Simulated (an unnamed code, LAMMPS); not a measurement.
# Glassy 63GeO2-37Al2O3 (mol %) (112 atoms) under strain: runs compared

How stiff is glassy 63GeO2-37Al2O3 (mol %) (112 atoms), and how do its levels respond to strain?

Computed with the unnamed code: Kohn-Sham DFT, revPBE, PAW (set soft_2), plane waves.

## 1. The cell as built

The cell holds 112 atoms: 19 Ge, 22 Al and 71 O. Cell: a = 11.371 Å, b = 11.371 Å, c = 11.371 Å, α = 90.0°, β = 90.0°, γ = 90.0°. 112 atoms (19 Ge, 22 Al, 71 O) placed at random at 3.4 g/cm³, melted at 4000 K for 10 ps at fixed volume with the Morse and Coulomb pair potential with partial charges (Pedone, Malavasi, Menziani, Cormack and Segre, J. Phys. Chem. B 110, 11780 (2006)). Quenched from 4000 K to 300 K at 20 K/ps and fixed volume, held 10 ps at zero pressure.

Limits known from the start: The quench rate of 20 K/ps far exceeds what a furnace or splat quench reaches, so expect more defects and frozen-in strain than in a real sample. The starting topology of bonds comes from the classical model, and needn't be the one that DFT or experiment would give. Only the Γ point is sampled.

## 2. The reference run

The reference is a single point at the end of the relaxation.

Every strained cell starts from the geometry of this run, and its atoms are relaxed with the cell held.

Its input, with most atom lines left out:

```yaml
crystal:
  lattice:
    - [11.50792, 0.02642, 0.05942]
    - [0.02642, 11.51234, -0.14798]
    - [0.05942, -0.14798, 11.79325]
  atoms:
    - { symbol: Ge, position: [0.19287, 0.90536, 0.90194] }
    - { symbol: Ge, position: [0.03585, 0.76142, 0.28123] }
    - { symbol: Ge, position: [0.05324, 0.82647, 0.67991] }
    - { symbol: Ge, position: [0.73593, 0.1269, 0.51058] }
    - { symbol: Ge, position: [0.11862, 0.361, 0.53942] }
    - { symbol: Ge, position: [0.31095, 0.14163, 0.46437] }
    - { symbol: Ge, position: [0.44239, 0.32182, 0.30718] }
    [... atom lines 8 to 112 left out ...]
kpoints:
  mp_grid: { grid: [1, 1, 1] }
hamiltonian:
  xc: revpbe
scf:
  occupations: { method: gaussian, width: 0.05 }
output:
  forces: true
  stress: true
  populations: true
  dos:
    method: { smearing: { sigma: 0.1 } }
    de: 0.1
    projected: { site_lists: { Al: [Al], Ge: [Ge], O: [O] } }
  eigenvalues: true
  write_density: true
  write_potential: true
  volumetric_format: npy
```

```
free energy per atom   : -1196.3862 eV/atom
r.m.s. force component : 0.01118 eV/Å
pressure               : 0.02132 GPa
```

Filled and empty levels are parted by 1.93 eV (at Γ alone); a semilocal functional tends to put such gaps too low. In a disordered cell it changes from sample to sample, and tail or defect levels can set it.

## 3. The runs

Each row is one run, on 4 threads of Intel Xeon at 2.80GHz (Skylake/Cascade Lake), shared host. The free energy is the program's total, comparable only between runs with the same functional, potentials and atoms.

```
                                 run  atoms    outcome  ionic steps, all passes  free energy (eV)     time  host memory (GiB)
           Single point at the start    112  converged                        -       -133981.014     20 s                2.2
              Cell and atoms relaxed    112  converged                       17       -133995.256  6.5 min                2.3
Single point at the relaxed geometry    112  converged                        -       -133995.256     39 s                2.3
                         Volume -3 %    112  converged                        8       -133994.973  3.7 min                2.3
                         Volume +3 %    112  converged                        9       -133995.153  4.6 min                2.4
                         Volume -6 %    112  converged                       12       -133994.150  4.9 min                2.3
                         Volume +6 %    112  converged                        9       -133994.399  3.6 min                2.4
                        Volume -10 %    112  converged                       11       -133992.352  5.1 min                2.2
            Stretched by 1 % along x    112  converged                        5       -133995.215    2 min                2.4
           Compressed by 1 % along x    112  converged                        5       -133995.205    2 min                2.3
                Sheared by 2 % in xy    112  converged                        5       -133995.191  1.8 min                2.4
```

In some runs the program notes that the SCF threshold is loose for the stress.

## 4. Pressure against volume

Atoms are relaxed at each volume, in the scaled cell.

| volume change (%) | volume (Å³/atom) | energy change (meV/atom) | pressure (GPa) | largest move on relaxing (Å) | bonds | gap (eV) |
| --- | --- | --- | --- | --- | --- | --- |
| -10 | 12.553 | 25.93 | 5.71 | 0.68 | 174 | 2.05 |
| -6 | 13.111 | 9.87 | 3.58 | 0.37 | 171 | 2.06 |
| -3 | 13.529 | 2.53 | 1.92 | 0.14 | 169 | 2.01 |
| +0 | 13.947 | 0.00 | 0.02 | - | 169 | 1.93 |
| +3 | 14.366 | 0.92 | -1.71 | 0.89 | 168 | 1.90 |
| +6 | 14.784 | 7.65 | -3.40 | 0.83 | 168 | 1.77 |

## 5. Uniaxial strain and shear

Stress (GPa, compression positive) less that of the relaxed cell, atoms relaxed:

```csv
strain,xx,yy,zz,xy,energy change (meV/atom)
stretched by 1 % along x,-0.965,-0.395,-0.287,0.024,0.37
compressed by 1 % along x,0.896,0.363,0.326,-0.066,0.46
sheared by 2 % in xy,0.050,0.104,-0.093,-0.660,0.59
```

## 6. Outcome

The bulk modulus, from the slope of pressure against ln V over the three points nearest the relaxed volume, is 60.5 GPa; between neighbouring points the slope runs 49, 53, 62, 59 and 59 GPa from the smallest volume up, without a steady fall, so no pressure derivative is given. The count of bonds runs from 168 to 174 over the series, so at some points contacts cross the cutoffs. At -10 %, +3 % and +6 % some atom moved by over 0.5 Å on relaxing, so those points may sit in another local minimum. The curvature of the energy over the same three points gives 44.1 GPa instead, so stress and energy disagree and the modulus is uncertain by that much. The gap goes from 2.05 eV at the smallest volume to 1.77 eV at the largest, -1.7 eV per unit of ln V by a straight line, not monotonically (lowest 1.77, highest 2.06 eV), on the run's k-points. In the Cartesian axes of the cell, finite differences give C11 = 93.1, C12 = 37.9, C13 = 30.6 and C66 = 33.0 GPa (the shear of 2 % is the engineering strain, εxy = 0.01). The mean of C11, C12 and C13, which equals the bulk modulus in a cubic or isotropic solid, is 53.9 GPa: it lies 11 % under the bulk modulus from the volumes. For an isotropic solid C66 would equal (C11 − C12)/2 = 27.6 GPa; so small a sample needn't be isotropic, and C66 rests on one shear. With the bulk modulus and C66 as K and G, Young's modulus would be about 84 GPa and Poisson's ratio 0.27.

**Limits.** Strains are finite and relaxations stop at the force tolerance of the input, which can leave moduli too stiff; they are those of a static cell at zero temperature. Volumes are changed with the cell's shape held, so in an anisotropic solid the modulus lies over the one under free hydrostatic load. The program notes that the SCF threshold of the relaxations is loose for the stress.

The DFT runs together took 35 min of wall time.

[Logs are printed without paths, hosts, clocks, repeated set-up lines and the standing remarks that a program may print on its own settings, such as how far it seeks lower states.]

[Hosts, paths, dates, database ids (printed as entryN), source tags and the programs' standing remarks are cut or masked in the printed files.]
